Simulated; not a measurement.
# SrTiO3 (Tausonite): how G0W0 depends on its starting point, part 2 of 2

One-shot GW is not self-consistent; how far does the start matter for SrTiO3 (Tausonite)?

G0W0 on several functionals, plane waves, PAW. Known limits of the many-body steps: not at the basis limit; no spin-orbit coupling; coarse k mesh.

So far. Step 4 (G0W0 on PBE): Against the run with 4×4×4 mesh, 135 empty bands, screening to 100 eV, PAW set soft_1 files on PBEsol, the gap moves by −0.07 eV, while the start moved by +0.05 eV. Step 5 (G0W0 on r2SCAN): Against the run with 4×4×4 mesh, 135 empty bands, screening to 100 eV, PAW set soft_1 files on PBE, the gap moves by −0.002 eV, while the start moved by +0.38 eV.

In doubt: masses and optical values from hybrid runs of this build are listed as unsure (steps 6, 7, 8), which bears on the screening that GW takes from such a start.

## Step 6: G0W0 on HSE06

This step: G0W0 on HSE06, plane waves, PAW; PAW set soft_1.

Input file input.yaml:

```yaml
crystal:
  lattice:
    - [3.90528, 0.0, 0.0]
    - [0.0, 3.90528, 0.0]
    - [0.0, 0.0, 3.90528]
  atoms:
    - { symbol: Sr, position: [0.5, 0.5, 0.5] }
    - { symbol: Ti, position: [0.0, 0.0, 0.0] }
    - { symbol: O, position: [0.5, 0.0, 0.0] }
    - { symbol: O, position: [0.0, 0.5, 0.0] }
    - { symbol: O, position: [0.0, 0.0, 0.5] }
kpoints:
  mp_grid: { grid: [4, 4, 4] }
hamiltonian:
  xc: hse06
  pseudopotentials: { kind: paw, paw: { folder: soft_1 } }
scf:
  occupations: { method: fixed }
gw:
  n_empty_bands: 135
  ecut_chi: 100
  qp_bands: [v2, c2]
  qp_kpoints: band_edges
  screening: { model: contour_deformation }
```

Started as:

```
$ dft run input.yaml --threads 2 --pin off --max-ram 73728MiB --backend cuda --events-out ev --progress --plain --runs-dir out --devices 1 --max-vram 13GiB
```

Numbers of over 12 decimals in the logs are rounded to 6 here.

The program printed:

```text
GPUs: using 1 of 1 available (devices: 1).
[...]
davidson cushion auto → on  (no smearing: the cushion is to keep the highest requested band from converging to the state above it; pin scf.eigensolver.cushion to override)
[...]
GPU FFT provider: cuFFT
GPU libraries: cuBLAS 13.8.2, cuFFT 12.4.0, cuSOLVER 12.3.4
Crystal: 5 atoms, lattice volume = 59.560 Å³
Basis set: ecut = 420 eV, 1189 PW (Γ)
[...]
1    21     12.3575   -12.1565    -5.9468   -18.9227  0.7790    13.1854    13.1770  root
     1    22     13.3928   -13.4260    -5.8985   -20.1902  0.7636    14.2691    14.2584  root
[...]
9    19      8.9392   -26.1435     4.4439   -22.1167  0.7666     9.3542     9.3563  root
     9    20      8.9392   -26.1435     4.4439   -22.1167  0.7666     9.3542     9.3563  root
     9    21     15.1979   -14.0208    -7.0647   -21.9179  0.7251    16.0451    16.0302  root
     9    22     15.1979   -14.0208    -7.0647   -21.9179  0.7251    16.0451    16.0302  root
[key lines of the parts left out:]
Free energy (F): -7756.206601 eV
Fermi energy:    8.939191 eV
```

Run time: 14 s. Hardware: 1 × NVIDIA H100 80GB HBM3 (shared by 6 runs) with 2 threads of AMD EPYC 7R13 (Zen 3), shared host; peak memory 1.3 GiB.

Numbers from this step:

* bands summed: 155
* RPA ε∞ on this mesh (eigenvalues): 4.595, 4.595, 4.595
* plane waves in the screening matrix: 147
* G0W0 gap on the mesh: 3.720 eV
* k of the valence top: -0.5, -0.5, -0.5
* k of the conduction bottom: 0, 0, 0
* starting gap on the mesh: 3.329 eV
* least direct G0W0 gap on the computed points: 4.097 eV

Against the run with 4×4×4 mesh, 135 empty bands, screening to 100 eV, PAW set soft_1 files on r2SCAN, the gap moves by +0.33 eV, while the start moved by +1.08 eV.

## Step 7: G0W0 on PBE0

This step: G0W0 on PBE0, plane waves, PAW; PAW set soft_1.

input.yaml, as its differences from that of step 6:

```diff
@@ -14,3 +14,3 @@
 hamiltonian:
-  xc: hse06
+  xc: pbe0
   pseudopotentials: { kind: paw, paw: { folder: soft_1 } }
```

The program printed:

```text
GPUs: using 1 of 1 available (devices: 1).
[...]
GPU FFT provider: cuFFT
GPU libraries: cuBLAS 13.8.2, cuFFT 12.4.0, cuSOLVER 12.3.4
Crystal: 5 atoms, lattice volume = 59.560 Å³
Basis set: ecut = 420 eV, 1189 PW (Γ)
Bands: 25, of which v1, the nominal top of the filled ones, is band 20 counted from 1 (19 counted from 0)
Symmetry: 48 space group operations
[...]
k-points: 10 of 64
[...]
1    21     12.7117   -12.1399    -5.7905   -18.5342  0.7920    13.3192    13.3154  root
     1    22     13.7639   -13.3982    -5.7381   -19.7834  0.7781    14.4158    14.4109  root
[...]
9    19      8.5448   -26.1484     4.3071   -22.5217  0.7803     9.2207     9.2252  root
     9    20      8.5448   -26.1484     4.3071   -22.5217  0.7803     9.2207     9.2252  root
     9    21     15.5863   -14.0127    -6.8373   -21.5003  0.7436    16.2436    16.2365  root
     9    22     15.5863   -14.0127    -6.8373   -21.5003  0.7436    16.2436    16.2365  root
[key lines of the parts left out:]
Free energy (F): -7756.534417 eV
Fermi energy:    8.544821 eV
```

It took 15 s on 1 × NVIDIA H100 80GB HBM3 (shared by 6 runs) with 2 threads; peak memory 1.3 GiB; 17 s of CPU time.

This step gave:

```yaml
bands_summed: 155
rpa_eps_infinity_on_this_mesh_eigenvalues: 4.255, 4.255, 4.255
plane_waves_in_the_screening_matrix: 147
g0w0_gap_on_the_mesh: 3.987 eV
k_of_the_valence_top: -0.5, -0.5, -0.5
k_of_the_conduction_bottom: 0, 0, 0
starting_gap_on_the_mesh: 4.076 eV
least_direct_g0w0_gap_on_the_computed_points: 4.359 eV
```

Against the run with 4×4×4 mesh, 135 empty bands, screening to 100 eV, PAW set soft_1 files on HSE06, the gap moves by +0.27 eV, while the start moved by +0.75 eV.

## Step 8: G0W0 on Hartree-Fock

This step: G0W0 on Hartree-Fock, plane waves, PAW; PAW set soft_1.

input.yaml, as its differences from that of step 7:

```diff
@@ -14,3 +14,3 @@
 hamiltonian:
-  xc: pbe0
+  xc: hf
   pseudopotentials: { kind: paw, paw: { folder: soft_1 } }
```

The program printed:

```text
GPUs: using 1 of 1 available (devices: 1).
[...]
GPU FFT provider: cuFFT
GPU libraries: cuBLAS 13.8.2, cuFFT 12.4.0, cuSOLVER 12.3.4
Crystal: 5 atoms, lattice volume = 59.560 Å³
Basis set: ecut = 420 eV, 1189 PW (Γ)
Bands: 25, of which v1, the nominal top of the filled ones, is band 20 counted from 1 (19 counted from 0)
Symmetry: 48 space group operations
[...]
k-points: 10 of 64
[...]
1    21     17.6231   -10.5045    -4.0346   -10.5241  0.8877    13.6506    13.6081  root
     1    22     18.7573   -11.4117    -4.0506   -11.4230  0.8816    14.7643    14.7181  root
[...]
9    19      5.2372   -26.3675     3.2225   -26.3505  0.8781     8.4151     8.4428  root
     9    20      5.2372   -26.3675     3.2225   -26.3505  0.8781     8.4151     8.4428  root
     9    21     21.2495   -12.6685    -4.5610   -12.6700  0.8626    16.7659    16.6900  root
     9    22     21.2495   -12.6685    -4.5610   -12.6700  0.8626    16.7659    16.6900  root
[key lines of the parts left out:]
Free energy (F): -7665.059994 eV
Fermi energy:    5.237243 eV
```

Elapsed: 23 s, on 1 × NVIDIA H100 80GB HBM3 (shared by 6 runs) with 2 threads; peak memory 1.4 GiB.

This step gave:

| Property | Result |
| --- | --- |
| bands summed | 155 |
| RPA ε∞ on this mesh (eigenvalues) | 2.312, 2.312, 2.312 |
| plane waves in the screening matrix | 147 |
| G0W0 gap on the mesh | 5.087 eV |
| k of the valence top | -0.5, -0.5, -0.5 |
| k of the conduction bottom | 0, 0, 0 |
| starting gap on the mesh | 12.25 eV |
| least direct G0W0 gap on the computed points | 5.587 eV |

Against the run with 4×4×4 mesh, 135 empty bands, screening to 100 eV, PAW set soft_1 files on PBE0, the gap moves by +1.10 eV, while the start moved by +8.17 eV.

## Step 9: The starts together

All on the 4×4×4 mesh with 135 empty bands and screening to 100 eV. Times are wall times on 1 × NVIDIA H100 80GB HBM3 (shared by 6 runs) with 2 threads of AMD EPYC 7R13 (Zen 3), shared host, good to a factor of about two.

```csv
start,starting gap (eV),shift (eV),G0W0 gap (eV),RPA ε∞ (harmonic mean),"Z (valence, conduction)",time
LDA,1.77,+1.68,3.44,6.88,"0.72, 0.74",5 s
PBEsol,1.82,+1.65,3.47,6.75,"0.72, 0.74",4.6 s
PBE,1.87,+1.52,3.40,6.59,"0.72, 0.74",5.8 s
r2SCAN,2.25,+1.14,3.40,5.70,"0.73, 0.75",4.5 s
HSE06,3.33,+0.39,3.72,4.60,"0.77, 0.78",14 s
PBE0,4.08,−0.09,3.99,4.26,"0.78, 0.79",15 s
Hartree-Fock,12.25,−7.16,5.09,2.31,"0.88, 0.89",23 s
```

How the two edges are built up, in eV (the quasiparticle level is the starting level plus Σx plus Σc less Vxc):

```
   run               edge  start      Σx     Σc     Vxc     Z     QP
   LDA        valence top   9.58  -25.98   4.78  -21.13  0.72   9.51
   LDA  conduction bottom  11.35  -12.60  -6.43  -20.63  0.74  12.95
PBEsol        valence top   9.83  -25.98   4.84  -20.89  0.72   9.58
PBEsol  conduction bottom  11.64  -12.57  -6.34  -20.31  0.74  13.05
   PBE        valence top   9.97  -26.08   4.87  -21.01  0.72   9.77
   PBE  conduction bottom  11.84  -12.62  -6.35  -20.30  0.74  13.16
r2SCAN        valence top   9.63  -26.13   4.73  -21.46  0.73   9.70
r2SCAN  conduction bottom  11.88  -12.56  -6.29  -20.06  0.75  13.09
```

## Step 10: Outcome

```yaml
g0w0_lda: 3.44 eV (start 1.77 eV)
g0w0_pbesol: 3.47 eV (start 1.82 eV)
g0w0_pbe: 3.40 eV (start 1.87 eV)
g0w0_r2scan: 3.40 eV (start 2.25 eV)
g0w0_hse06: 3.72 eV (start 3.33 eV)
g0w0_pbe0: 3.99 eV (start 4.08 eV)
g0w0_hartree_fock: 5.09 eV (start 12.25 eV)
known_limits: not at the basis limit; no spin-orbit coupling; coarse k mesh
```

What this shows: The starting gaps span 10.48 eV and the G0W0 gaps 1.69 eV. Between LDA and Hartree-Fock, 1.64 eV of the 10.48 eV survives, 16 %. The order is not kept throughout: PBE starts 0.05 eV above PBEsol and ends 0.07 eV below it, so orbitals matter beside the gap. Hartree-Fock screens less than LDA (ε∞ 2.31 against 6.88). Of the 1.64 eV by which its G0W0 gap is higher, the correlation part gives +4.01 eV, and exchange with the one-particle terms, which follow the orbitals, −2.37 eV. On PBE0 and Hartree-Fock the correction is negative: that start lies above its own G0W0 value. The smallest correction, −0.09 eV, is on PBE0, the start nearest to reproducing itself. Bands and cutoff are finite, so the gap is not at the basis limit. The miss can reach some tenths of an eV and take either sign; the mesh is an error of its own. The 4×4×4 mesh is coarse for this cell (its supercell is 16 Å along the shortest edge). The RPA ε∞ on it, from the LDA start, is 6.88; such meshes misread the long-range screening, most where the gap is narrow. The program warns that the mesh is coarse for exact exchange, which bears on the hybrid start's gap. This is the ideal cubic cell; many perovskites, halides above all, are cubic only on average, and local tilts or off-centring can widen the gap. The many-body steps are scalar-relativistic: spin-orbit coupling is not in them.

[Paths, hosts, dates, memory and timing lines, banners, echoed tables and standing remarks are left out of the program output.]

[Logs are printed without paths, hosts, clocks, repeated set-up lines and the standing remarks that a program may print on its own settings, such as how far it seeks lower states.]

[Runs of the session that timed out or met a known fault of the program may be left out.]

[Cells called generated may have been cut or substituted from an entry of the Crystallography Open Database or the Materials Project.]

[Hosts, paths, dates, database ids (printed as entryN), source tags and the programs' standing remarks are cut or masked in the printed files.]
